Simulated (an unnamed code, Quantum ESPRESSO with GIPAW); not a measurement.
**Solid-state NMR of K2LiAlF6 by GIPAW**

The task is to compute the NMR parameters of K2LiAlF6 site by site.

Main program and level: Quantum ESPRESSO with GIPAW 8.0dev (patched build); DFT, PBEsol, plane-wave PAW (pslibrary 1.0.0 recipes), scalar-relativistic, GIPAW; a patched development version of the program.

### Step 1. Starting point

Symmetry: Fm-3m, No. 225, cubic system. The conventional cell has a = 7.842 Å, b = 7.842 Å, c = 7.842 Å, α = 90.00°, β = 90.00°, γ = 90.00°. Nearest to K lie 12 F at 2.78 Å. Nearest to Al lie 6 F at 1.83 Å. Nearest to F lie 1 Al at 1.83 Å and 1 Li at 2.09 Å and 4 K at 2.78 Å. Li has 6 F at 2.09 Å nearest. Farther neighbours and most contacts between anions are not listed.

The cell is an entry of the Crystallography Open Database; it need not be the form that is stable at ambient conditions.

This structure had its atoms relaxed beforehand (DFT, PBEsol, plane-wave PAW (pslibrary 1.0.0 recipes), Quantum ESPRESSO with GIPAW), starting from the database entry, since shieldings follow bond lengths closely.

### Step 2. Ground state

GIPAW is a response on top of the ground state, so the wavefunctions come first. Their errors pass straight into the induced current, hence the tight threshold. No empty states are asked for: the response is solved without them. The mesh has a spacing of 0.47 Å⁻¹ at most. The PAW files were made with ld1.x from the pslibrary 1.0.0 recipes, with GIPAW reconstruction switched on (the recipe of F slightly mended, as the packaged one fails to give a sound file).

File scf.in:

```
&control
  calculation = 'scf'
  prefix = 'x'
  outdir = './tmp/'
  pseudo_dir = './'
/
&system
  ibrav = 0
  nat = 10
  ntyp = 4
  ecutwfc = 55
  ecutrho = 330
  nbnd = 33
/
&electrons
  conv_thr = 1.0d-10
  mixing_beta = 0.7
  electron_maxstep = 100
/
ATOMIC_SPECIES
  K 39.098 K.pbesol-spn-kjpaw_psl.1.0.0-gipaw.UPF
  Al 26.982 Al.pbesol-n-kjpaw_psl.1.0.0-gipaw.UPF
  F 18.998 F.pbesol-n-kjpaw_psl.1.0.0-gipaw.UPF
  Li 6.940 Li.pbesol-sl-kjpaw_psl.1.0.0-gipaw.UPF
CELL_PARAMETERS angstrom
  0.00000000 3.92100000 3.92100000
  3.92100000 0.00000000 3.92100000
  3.92100000 3.92100000 0.00000000
ATOMIC_POSITIONS crystal
  K 0.75000000 0.75000000 0.75000000
  K 0.25000000 0.25000000 0.25000000
  Al 0.00000000 -0.00000000 0.00000000
  F 0.76673228 0.76673228 0.23326772
  F 0.23326772 0.23326772 0.76673228
  F 0.76673228 0.23326772 0.76673228
  F 0.23326772 0.76673228 0.76673228
  F 0.23326772 0.76673228 0.23326772
  F 0.76673228 0.23326772 0.23326772
  Li 0.50000000 0.50000000 0.50000000
K_POINTS automatic
  3 3 3 0 0 0
```

Command:

```
$ mpirun -np 4 pw.x -nk 4 -in scf.in > scf.out
```

The program printed:

```text
using ibrav=0 with symmetry is DISCOURAGED, use correct ibrav instead

     bravais-lattice index     =            0
     lattice parameter (alat)  =      10.4788  a.u.
     unit-cell volume          =     813.6116 (a.u.)^3
     number of atoms/cell      =           10
     number of atomic types    =            4
     number of electrons       =        66.00
     number of Kohn-Sham states=           33
     kinetic-energy cutoff     =      55.0000  Ry
     charge density cutoff     =     330.0000  Ry
     scf convergence threshold =      1.0E-10
     mixing beta               =       0.7000
     number of iterations used =            8  plain     mixing
     Exchange-correlation= SLA-PW-PSX-PSC
                           (   1   4  10   8   0   0   0)
[...]
K                 9.00    39.09800     K ( 1.00)
     Al                3.00    26.98200     Al( 1.00)
     F                 7.00    18.99800     F ( 1.00)
     Li                3.00     6.94000     Li( 1.00)

     48 Sym. Ops., with inversion, found
[...]
number of k points=     4
[...]
Dense  grid:    82483 G-vectors     FFT dimensions: (  64,  64,  64)

     Smooth grid:    44735 G-vectors     FFT dimensions: (  50,  50,  50)

     Check: negative core charge=   -0.000003

     Initial potential from superposition of free atoms

     starting charge      65.9559, renormalised to      66.0000
     Starting wfcs are   49 randomized atomic wfcs

     Self-consistent Calculation

     iteration #  1     ecut=    55.00 Ry     beta= 0.70
     Davidson diagonalization with overlap
     ethr =  1.00E-02,  avg # of iterations =  2.0

     total energy              =    -629.79178620 Ry
     estimated scf accuracy    <       0.89207873 Ry

     iteration #  2     ecut=    55.00 Ry     beta= 0.70
     Davidson diagonalization with overlap
     ethr =  1.35E-03,  avg # of iterations =  3.0

     total energy              =    -630.07918554 Ry
     estimated scf accuracy    <       0.72677789 Ry

     iteration #  3     ecut=    55.00 Ry     beta= 0.70
     Davidson diagonalization with overlap
     ethr =  1.10E-03,  avg # of iterations =  2.0

     total energy              =    -630.20834885 Ry
     estimated scf accuracy    <       0.00502318 Ry

[...]
total energy              =    -630.21183407 Ry
[...]
iteration # 10     ecut=    55.00 Ry     beta= 0.70
     Davidson diagonalization with overlap
     ethr =  5.86E-13,  avg # of iterations =  4.0

     total energy              =    -630.21183407 Ry
     estimated scf accuracy    <          1.6E-10 Ry

     iteration # 11     ecut=    55.00 Ry     beta= 0.70
     Davidson diagonalization with overlap
     ethr =  2.36E-13,  avg # of iterations =  2.0

     End of self-consistent calculation
     [one-electron energies left out]

!    total energy              =    -630.21183407 Ry
     total all-electron energy =     -4101.508340 Ry
     estimated scf accuracy    <          8.5E-13 Ry

     The total energy is the sum of the following terms:
     one-electron contribution =    -155.63915108 Ry
     hartree contribution      =     116.36686405 Ry
     xc contribution           =     -85.77973683 Ry
     ewald contribution        =    -299.47596336 Ry
     one-center paw contrib.   =    -205.68384684 Ry

     convergence has been achieved in  11 iterations
[...]
JOB DONE.
```

Wall time 14 s (4 MPI ranks of Arm Neoverse V2, shared host); peak memory 0.73 GiB.

It converged in 11 cycles to an estimated accuracy of 9e-13 Ry, on 4 irreducible k-points.

### Step 3. Magnetic response

A uniform field breaks periodicity, so gipaw.x applies it as a wave of small q and takes the limit. It solves for the first-order states, builds the induced current and gets the field at each nucleus by Biot–Savart; the PAW spheres add what the smooth waves miss near the nuclei. pawproj makes the reconstruction use the PAW data sets' own projectors.

File nmr.in:

```
&inputgipaw
  job = 'nmr'
  prefix = 'x'
  tmp_dir = './tmp/'
  restart_mode = 'from_scratch'
  verbosity = 'low'
  q_gipaw = 0.01
  spline_ps = .true.
  conv_threshold = 1.0d-11
  use_nmr_macroscopic_shape = .false.
  pawproj(1) = .true.
  pawproj(2) = .true.
  pawproj(3) = .true.
  pawproj(4) = .true.
/
```

Command:

```
$ mpirun -np 4 gipaw.x -in nmr.in > nmr.out
```

The program printed:

```text
[banner, memory and clock lines left out]
[a note of our patched build left out]

     Parallelizing q-star over 1 images

     IMPORTANT: XC functional enforced from input :
     Exchange-correlation= PBESOL
                           (   1   4  10   8   0   0   0)
     Any further DFT definition will be discarded
     Please, verify this is what you really want

     Check: negative core charge=   -0.000003
[...]
projs nearly linearly dependent: l=0  n1,n2= 1, 2  s=  0.99583929
[...]
alpha_pv=     81.6853 eV

     spline_ps is .false., expect some extrapolation errors

     q-space interpolation up to    66.00 Rydberg

     GIPAW job: nmr
     NMR macroscopic correction: no
[...]
Computing the magnetic susceptibility     isolve=0    ethr=  0.1000E-10
     Starting from scratch
     k-point #    1 of     4      pool #  1    cpu time:       1.2
[...]
End of magnetic susceptibility calculation

     f-sum rule (1st term):
           -58.1317          0.0000          0.0000
             0.0000        -58.1317          0.0000
             0.0000          0.0000        -58.1317

     f-sum rule (2nd term):
            -2.3618          0.0000          0.0000
             0.0000         -2.3618          0.0000
             0.0000          0.0000         -2.3618

     f-sum rule (should be   -60.4718):
           -60.4935          0.0000          0.0000
             0.0000        -60.4935          0.0000
             0.0000          0.0000        -60.4935

[... susceptibilities left out ...]
     Contributions to the NMR chemical shifts: -------------------------------

     Macroscopic shape contribution in ppm:                    0.00
             0.0000          0.0000          0.0000
             0.0000          0.0000          0.0000
             0.0000          0.0000          0.0000

     Core contribution in ppm:

     Atom  1  K   pos: (  1.060660  1.060660  1.060660)  core sigma:        1192.38
     Atom  2  K   pos: (  0.353553  0.353553  0.353553)  core sigma:        1192.38
     Atom  3  Al  pos: (  0.000000  0.000000  0.000000)  core sigma:         765.91
     Atom  4  F   pos: (  0.707107  0.707107  1.084323)  core sigma:         305.83
     Atom  5  F   pos: (  0.707107  0.707107  0.329890)  core sigma:         305.83
     Atom  6  F   pos: (  0.707107  1.084323  0.707107)  core sigma:         305.83
     Atom  7  F   pos: (  1.084323  0.707107  0.707107)  core sigma:         305.83
     Atom  8  F   pos: (  0.707107  0.329890  0.707107)  core sigma:         305.83
     Atom  9  F   pos: (  0.329890  0.707107  0.707107)  core sigma:         305.83
     Atom 10  Li  pos: (  0.707107  0.707107  0.707107)  core sigma:           0.00

     Bare contribution in ppm:

     Atom  1  K   pos: (  1.060660  1.060660  1.060660)  bare sigma:         117.69
[...]
Atom  2  K   pos: (  0.353553  0.353553  0.353553)  bare sigma:         117.69
[...]
Atom  3  Al  pos: (  0.000000  0.000000  0.000000)  bare sigma:         -18.60
[...]
Atom  4  F   pos: (  0.707107  0.707107  1.084323)  bare sigma:          91.69
[...]
Atom  5  F   pos: (  0.707107  0.707107  0.329890)  bare sigma:          91.69
[...]
Atom  6  F   pos: (  0.707107  1.084323  0.707107)  bare sigma:          91.69
[...]
Atom  7  F   pos: (  1.084323  0.707107  0.707107)  bare sigma:          91.69
[...]
Atom  8  F   pos: (  0.707107  0.329890  0.707107)  bare sigma:          91.69
[...]
Atom  9  F   pos: (  0.329890  0.707107  0.707107)  bare sigma:          91.69
[...]
Atom 10  Li  pos: (  0.707107  0.707107  0.707107)  bare sigma:          11.35
[...]
Diamagnetic contribution in ppm:

     Atom  1  K   pos: (  1.060660  1.060660  1.060660)  dia sigma:          -3.51
[...]
Atom  2  K   pos: (  0.353553  0.353553  0.353553)  dia sigma:          -3.51
[...]
Atom  3  Al  pos: (  0.000000  0.000000  0.000000)  dia sigma:           2.09
[...]
Atom  4  F   pos: (  0.707107  0.707107  1.084323)  dia sigma:          43.34
[...]
Atom  5  F   pos: (  0.707107  0.707107  0.329890)  dia sigma:          43.34
[...]
Atom  6  F   pos: (  0.707107  1.084323  0.707107)  dia sigma:          43.34
[...]
Atom  7  F   pos: (  1.084323  0.707107  0.707107)  dia sigma:          43.34
[...]
Atom  8  F   pos: (  0.707107  0.329890  0.707107)  dia sigma:          43.34
[...]
Atom  9  F   pos: (  0.329890  0.707107  0.707107)  dia sigma:          43.34
[...]
Atom 10  Li  pos: (  0.707107  0.707107  0.707107)  dia sigma:          70.92
[...]
Paramagnetic contribution in ppm:

     Atom  1  K   pos: (  1.060660  1.060660  1.060660)  para sigma:        -233.20
[...]
Atom  2  K   pos: (  0.353553  0.353553  0.353553)  para sigma:        -233.20
[...]
Atom  3  Al  pos: (  0.000000  0.000000  0.000000)  para sigma:        -199.87
[...]
Atom  4  F   pos: (  0.707107  0.707107  1.084323)  para sigma:         167.13
[...]
Atom  5  F   pos: (  0.707107  0.707107  0.329890)  para sigma:         167.13
[...]
Atom  6  F   pos: (  0.707107  1.084323  0.707107)  para sigma:         167.13
[...]
Atom  7  F   pos: (  1.084323  0.707107  0.707107)  para sigma:         167.13
[...]
Atom  8  F   pos: (  0.707107  0.329890  0.707107)  para sigma:         167.13
[...]
Atom  9  F   pos: (  0.329890  0.707107  0.707107)  para sigma:         167.13
[...]
Atom 10  Li  pos: (  0.707107  0.707107  0.707107)  para sigma:          -1.14
[...]
Paramagnetic US occ-occ contribution in ppm:

     Atom  1  K   pos: (  1.060660  1.060660  1.060660)  para_oo sigma:          -1.19
[...]
Atom  2  K   pos: (  0.353553  0.353553  0.353553)  para_oo sigma:          -1.19
[...]
Atom  3  Al  pos: (  0.000000  0.000000  0.000000)  para_oo sigma:          -2.07
[...]
Atom  4  F   pos: (  0.707107  0.707107  1.084323)  para_oo sigma:          -0.71
[...]
Atom  5  F   pos: (  0.707107  0.707107  0.329890)  para_oo sigma:          -0.71
[...]
Atom  6  F   pos: (  0.707107  1.084323  0.707107)  para_oo sigma:          -0.71
[...]
Atom  7  F   pos: (  1.084323  0.707107  0.707107)  para_oo sigma:          -0.71
[...]
Atom  8  F   pos: (  0.707107  0.329890  0.707107)  para_oo sigma:          -0.71
[...]
Atom  9  F   pos: (  0.329890  0.707107  0.707107)  para_oo sigma:          -0.71
[...]
Atom 10  Li  pos: (  0.707107  0.707107  0.707107)  para_oo sigma:          -0.01
[...]
Paramagnetic US L_R Q_R contribution in ppm:

     Atom  1  K   pos: (  1.060660  1.060660  1.060660)  para_lq sigma:         100.90
[...]
Atom  2  K   pos: (  0.353553  0.353553  0.353553)  para_lq sigma:         100.90
[...]
Atom  3  Al  pos: (  0.000000  0.000000  0.000000)  para_lq sigma:          -8.54
[...]
Atom  4  F   pos: (  0.707107  0.707107  1.084323)  para_lq sigma:        -302.56
[...]
Atom  5  F   pos: (  0.707107  0.707107  0.329890)  para_lq sigma:        -302.56
[...]
Atom  6  F   pos: (  0.707107  1.084323  0.707107)  para_lq sigma:        -302.56
[...]
Atom  7  F   pos: (  1.084323  0.707107  0.707107)  para_lq sigma:        -302.56
[...]
Atom  8  F   pos: (  0.707107  0.329890  0.707107)  para_lq sigma:        -302.56
[...]
Atom  9  F   pos: (  0.329890  0.707107  0.707107)  para_lq sigma:        -302.56
[...]
Atom 10  Li  pos: (  0.707107  0.707107  0.707107)  para_lq sigma:          -0.16
[...]
Total NMR chemical shifts in ppm: ---------------------------------------
     (adopting the Simpson convention for anisotropy and asymmetry)-----------

     Atom  1  K   pos: (  1.060660  1.060660  1.060660)  Total sigma:        1173.08
          1173.0760         -0.0000          0.0000
             0.0000       1173.0760         -0.0000
             0.0000         -0.0000       1173.0760

     K       1    anisotropy:      0.00    eta:    0.0000
[...]
Atom  2  K   pos: (  0.353553  0.353553  0.353553)  Total sigma:        1173.08
[... its tensor is left out ...]
     Atom  3  Al  pos: (  0.000000  0.000000  0.000000)  Total sigma:         538.92
           538.9237          0.0000         -0.0000
             0.0000        538.9237         -0.0000
             0.0000         -0.0000        538.9237

     Al      3    anisotropy:      0.00    eta:    0.0000
[...]
Atom  4  F   pos: (  0.707107  0.707107  1.084323)  Total sigma:         304.70
           299.9980         -0.0000          0.0000
             0.0000        299.9980         -0.0000
             0.0000         -0.0000        314.1185

     F       4    anisotropy:     14.12    eta:    0.0000
[...]
Atom  5  F   pos: (  0.707107  0.707107  0.329890)  Total sigma:         304.70
[... its tensor is left out ...]
     Atom  6  F   pos: (  0.707107  1.084323  0.707107)  Total sigma:         304.70
[... its tensor is left out ...]
     Atom  7  F   pos: (  1.084323  0.707107  0.707107)  Total sigma:         304.70
[... its tensor is left out ...]
     Atom  8  F   pos: (  0.707107  0.329890  0.707107)  Total sigma:         304.70
[... its tensor is left out ...]
     Atom  9  F   pos: (  0.329890  0.707107  0.707107)  Total sigma:         304.70
[... its tensor is left out ...]
     Atom 10  Li  pos: (  0.707107  0.707107  0.707107)  Total sigma:          80.96
            80.9635          0.0000          0.0000
             0.0000         80.9635          0.0000
             0.0000          0.0000         80.9635

     Li     10    anisotropy:      0.00    eta:    0.0000
[...]
```

It took 1.8 min on 4 MPI ranks; peak memory 0.56 GiB.

(Part 1 of 2 ends here.)

[Banner, clock, file and message-heading lines were taken out of the pw.x and gipaw.x logs.]

[Logs are printed without paths, hosts, clocks, repeated set-up lines and the standing remarks that a program may print on its own settings, such as how far it seeks lower states.]

[Hosts, paths, dates, database ids (printed as entryN), source tags and the programs' standing remarks are cut or masked in the printed files.]

[Where no reference line passes its bar on scatter, no shift is given, so a measured shift of this compound may stand uncompared.]
